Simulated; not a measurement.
# Cost against accuracy in the optics of ScGaS3 (model structure), part 2 of 2

Settings are changed, step by step, from a base run on ScGaS3 (model structure). The cell was made here by substitution or stacking, whether or not such a phase is known. It was built so: All La replaced by Sc and O replaced by S in the Pm-3m structure of LaGaO3.

DFT, PBE, plane-wave PAW, default files, scalar-relativistic, independent-particle optical response without local fields.

So far. Step 4 (All-electron LAPW): The Drude plasma energy along the first axis goes from 2.87 to 2.60 eV, at 2.0 times the base run's time. Part of this change is the error of a sum at mesh points without interpolation, not the method. Step 5 (Functional r2SCAN): The conductivity's main peak above 1 eV goes from 7.83 to 8.40 eV, the Drude plasma energy along the first axis goes from 2.87 to 2.67 eV and the centre of weight of the strongest loss peak goes from 18.1 to 18.8 eV, at 1.5 times the base run's time.

### Step 6. Functional PBEsol

Another local or semilocal functional on the same cell shows how much of the result is the choice of functional.

This step: DFT, PBEsol, plane-wave PAW, default files, scalar-relativistic, independent-particle optical response without local fields.

Input file input.yaml:

```yaml
crystal:
  lattice:
    - [4.6609085572, 0.0, 0.0]
    - [0.0, 4.6609085572, 0.0]
    - [0.0, 0.0, 4.6609085572]
  atoms:
    - { symbol: Ga, position: [0.0, 0.0, 0.0] }
    - { symbol: Sc, position: [0.5, 0.5, 0.5] }
    - { symbol: S, position: [0.5, 0.0, 0.0] }
    - { symbol: S, position: [0.0, 0.0, 0.5] }
    - { symbol: S, position: [0.0, 0.5, 0.0] }
kpoints:
  mp_grid: { grid: [6, 6, 6] }
scf:
  occupations: { method: fermi_dirac, width: 0.1 }
hamiltonian:
  xc: pbesol
  pseudopotentials: { kind: paw }
output:
  optics:
    e_range: [0, 25]
    de: 0.05
    sigma: 0.1
    drude_damping: 0.1
    nscf_kmesh: { grid: [8, 8, 8] }
    bands: auto
```

Run with:

```console
$ dft run input.yaml --threads 2 --pin off --max-ram 5120MiB --backend cpu --events-out ev --progress --plain --runs-dir out
```

Numbers of over 12 decimals in the logs are rounded to 6 here.

The log of the run:

```text
[...]
Crystal: 5 atoms, lattice volume = 101.254 Å³
Basis set: ecut = 420 eV, 1935 PW (Γ)
Bands: 26, of which v1, the nominal top of the filled ones, is band 21 counted from 1 (20 counted from 0)
[...]
k-points: 20 of 216
[...]
SCF 1 converged in 10 iterations: F = -8511.505220 eV  dr2 = 6.72e-12
[...]
SCF converged after 10 iterations
Free energy (F): -8511.505220 eV
[...]
Fermi energy:    7.546796 eV
[...]
(head of the table of spectra)
# intraband_term = drude
# n_periodic_directions = 3
[...]
# eps1_interband_at_0_completed(xx yy zz) = 36.382108 36.382108 36.382108
# k_sum = mesh_cells
# eps2_relative_error = 0.0020
# drude_weight_relative_error = 0.0046
# eps1_interband_at_0_relative_error = 0.0045
# f_sum_interband_n_eff(xx yy zz) = 27.313687 27.313687 27.313687
# f_sum_interband_n_eff_momentum_only(xx yy zz) = 29.933281 29.933281 29.933281
# fermi_ev = 7.580559
# fermi_mp_grid = 8 8 8
# fermi_mp_shift = 0 0 0
# occupation_method = fermi_dirac
# smearing_width_ev = 1e-1
# drude_damping_ev = 1e-1
[...]
# drude_plasma_energy_ev(xx yy zz) = 2.991521 2.991521 2.991521
# f_sum_intraband_n_eff(xx yy zz) = 0.657176 0.657176 0.657176
# f_sum_n_eff(xx yy zz) = 27.970862 27.970862 27.970862 of n_electrons = 42.000000
```

It took 74 s on 2 threads of Arm Neoverse V2, shared host; peak memory 1.5 GiB.

Numbers from this step:

- main peak of the optical conductivity above 1 eV, first axis: 7.731 eV
- centre of weight of the strongest loss peak in the window: 18.00 eV
- Drude plasma energy, first axis: 2.992 eV
- spectra valid up to: 39.26 eV
- program's estimate of the k-sum error in Im epsilon: 0.2 %
- electrons in the f-sum: 27.97

The Im ε has structure finer than the step of the table below, so its rows give means over 1 eV, whole bins alone (the curve runs from 0.3 to 25 eV). Peaks (eV: height): base run 1.1: 19.4, 1.6: 19.0, 4.8: 9.68, 7.8: 8.21; functional PBEsol 1.1: 19.7, 1.6: 19.2, 4.7: 10.2, 7.7: 8.32.

The runs together. The Im ε by photon energy; means over each step:

```
photon energy (eV)  base run  functional PBEsol
                 1      15.7               16.0
                 2      13.8               14.0
                 3      6.09               6.41
                 4      7.53               7.83
                 5      8.11               8.42
                 6      5.86               5.92
                 7      5.01               5.24
                 8      7.07               6.97
                 9      4.07               3.94
                10      2.71               2.59
                11      1.88               1.80
                12      1.41               1.38
                13      1.25               1.20
                14     0.831              0.803
                15     0.606              0.583
                16     0.419              0.407
                17     0.328              0.319
                18     0.256              0.251
                19     0.227              0.220
                20     0.178              0.173
                21     0.132              0.132
                22     0.142              0.140
                23     0.118              0.119
                24     0.122              0.118
```

The conductivity's main peak above 1 eV goes from 7.83 to 7.73 eV, the Drude plasma energy along the first axis goes from 2.87 to 2.99 eV and the centre of weight of the strongest loss peak goes from 18.1 to 18.0 eV, at about the same cost.

### Step 7. Functional revpbe

The geometry of step 3 again, with the functional changed.

This step: DFT, revPBE, plane-wave PAW, default files, scalar-relativistic, independent-particle optical response without local fields.

Changes to input.yaml since step 6:

```diff
@@ -16,3 +16,3 @@
 hamiltonian:
-  xc: pbesol
+  xc: revpbe
   pseudopotentials: { kind: paw }
```

The log of the run:

```text
[...]
Crystal: 5 atoms, lattice volume = 101.254 Å³
Basis set: ecut = 420 eV, 1935 PW (Γ)
Bands: 26, of which v1, the nominal top of the filled ones, is band 21 counted from 1 (20 counted from 0)
[...]
k-points: 20 of 216
[...]
SCF 1 converged in 10 iterations: F = -8641.414736 eV  dr2 = 4.52e-12
[...]
SCF converged after 10 iterations
Free energy (F): -8641.414736 eV
[...]
Fermi energy:    7.712935 eV
[...]
(head of the table of spectra)
# intraband_term = drude
# n_periodic_directions = 3
[...]
# eps1_interband_at_0_completed(xx yy zz) = 35.812608 35.812608 35.812608
# k_sum = mesh_cells
# eps2_relative_error = 0.0019
# drude_weight_relative_error = 0.0065
# eps1_interband_at_0_relative_error = 0.0042
# f_sum_interband_n_eff(xx yy zz) = 27.388296 27.388296 27.388296
# f_sum_interband_n_eff_momentum_only(xx yy zz) = 29.936919 29.936919 29.936919
# fermi_ev = 7.760027
# fermi_mp_grid = 8 8 8
# fermi_mp_shift = 0 0 0
# occupation_method = fermi_dirac
# smearing_width_ev = 1e-1
# drude_damping_ev = 1e-1
[...]
# drude_plasma_energy_ev(xx yy zz) = 2.796837 2.796837 2.796837
# f_sum_intraband_n_eff(xx yy zz) = 0.574423 0.574423 0.574423
# f_sum_n_eff(xx yy zz) = 27.962718 27.962718 27.962718 of n_electrons = 42.000000
```

The job ended after 75 s (2 threads; peak memory 1.5 GiB).

This step gave:

* main peak of the optical conductivity above 1 eV, first axis: 7.846 eV
* centre of weight of the strongest loss peak in the window: 18.09 eV
* Drude plasma energy, first axis: 2.797 eV
* spectra valid up to: 39.50 eV
* program's estimate of the k-sum error in Im epsilon: 0.19 %
* electrons in the f-sum: 27.96

The Im ε has structure finer than the step of the table below, so its rows give means over 0.5 eV, whole bins alone (the curve runs from 0.3 to 25 eV). Peaks (eV: height): base run 1.05: 19.4, 1.65: 19.0, 4.85: 9.68, 7.80: 8.21; functional revpbe 1.05: 19.0, 1.65: 18.6, 4.90: 9.49, 7.85: 8.46.

The runs together. The Im ε by photon energy; means over each step:

```
photon energy (eV)  base run  functional revpbe
               1.0      16.9               16.5
               1.5      17.4               16.9
               2.0      14.1               14.0
               2.5      8.09               7.96
               3.0      5.90               5.70
               3.5      5.44               5.18
               4.0      7.99               7.61
               4.5      8.21               7.97
               5.0      8.85               8.82
               5.5      6.23               6.27
               6.0      5.75               5.65
               6.5      5.71               5.82
               7.0      4.67               4.89
               7.5      6.29               6.16
               8.0      7.49               7.67
               8.5      5.21               5.35
               9.0      4.02               4.03
               9.5      3.53               3.60
              10.0      2.73               2.78
              10.5      2.11               2.14
              11.0      1.92               1.96
              11.5      1.52               1.57
              12.0      1.36               1.37
              12.5      1.43               1.45
              13.0      1.32               1.34
              13.5     0.939              0.944
              14.0     0.822              0.824
              14.5     0.755              0.763
              15.0     0.615              0.621
              15.5     0.458              0.462
              16.0     0.418              0.420
              16.5     0.388              0.388
              17.0     0.323              0.324
              17.5     0.276              0.277
              18.0     0.256              0.256
              18.5     0.254              0.255
              19.0     0.225              0.229
              19.5     0.196              0.196
              20.0     0.182              0.182
              20.5     0.150              0.150
              21.0     0.130              0.130
              21.5     0.134              0.132
              22.0     0.150              0.151
              22.5     0.128              0.128
              23.0     0.108              0.107
              23.5     0.129              0.128
              24.0     0.133              0.134
              24.5    0.0801             0.0811
```

The conductivity's main peak above 1 eV hardly moves (7.831 to 7.846 eV), the Drude plasma energy along the first axis goes from 2.87 to 2.80 eV and the centre of weight of the strongest loss peak stays at 18.1 eV, at about the same cost.

### Step 8. Runs side by side

Times are for 2 threads of Arm Neoverse V2, shared host. The series side by side:

```
no.                                  run  Drude plasma energy, first axis (eV)     time  memory (GiB)
  1                             spectrum                                 2.870     74 s           1.5
  2  all-electron LAPW (k not converged)                                 2.599  2.5 min          0.84
  3                    functional r2SCAN                                 2.668  1.9 min           1.8
  4                    functional PBEsol                                 2.992     74 s           1.5
  5                    functional revpbe                                 2.797     75 s           1.5
```

### Step 9. Results

| Item | Value |
| --- | --- |
| main peak of the optical conductivity above 1 eV, first axis | 7.83 eV |
| Drude plasma energy, first axis | 2.87 eV |
| centre of weight of the strongest loss peak in the window, first axis | 18.1 eV |

In words: The Drude plasma energy along the first axis moves most in “all-electron LAPW” (-9 %, partly through the sum over k), “functional r2SCAN” (-7 %) and “functional PBEsol” (+4 %). Along x the bare Drude plasma energy is 2.9 eV; Re ε first rises through zero at 0.64 eV, far lower, because interband transitions screen the carriers. Im ε is 11 there, so the loss peak at that energy is weak. Across the runs of step 8 the Drude plasma energy, first axis runs from 2.60 eV (all-electron LAPW (k not converged)) to 2.99 eV (functional PBEsol), while the wall time spans a factor of 2.0. In the base run ε includes the program's bounded estimate of what the bands above those summed add. The carriers' damping of 0.1 eV is typed, not computed; at 0.8 eV the carriers give 13 % of Im ε along the first axis; the rest comes from the sum over bands, which at low energy also holds close bands and the noise of the mesh. The cell grew by 15 % in the relaxation, which can come from the guessed start or, where layers or molecules are weakly bound, from the missing dispersion term; a larger cell lowers ε. The Fermi-Dirac width of 0.1 eV acts as an electron temperature of 1200 K in the carriers' term.

[Logs are printed without paths, hosts, clocks, repeated set-up lines and the standing remarks that a program may print on its own settings, such as how far it seeks lower states.]

[Hosts, paths, dates, database ids (printed as entryN), source tags and the programs' standing remarks are cut or masked in the printed files.]
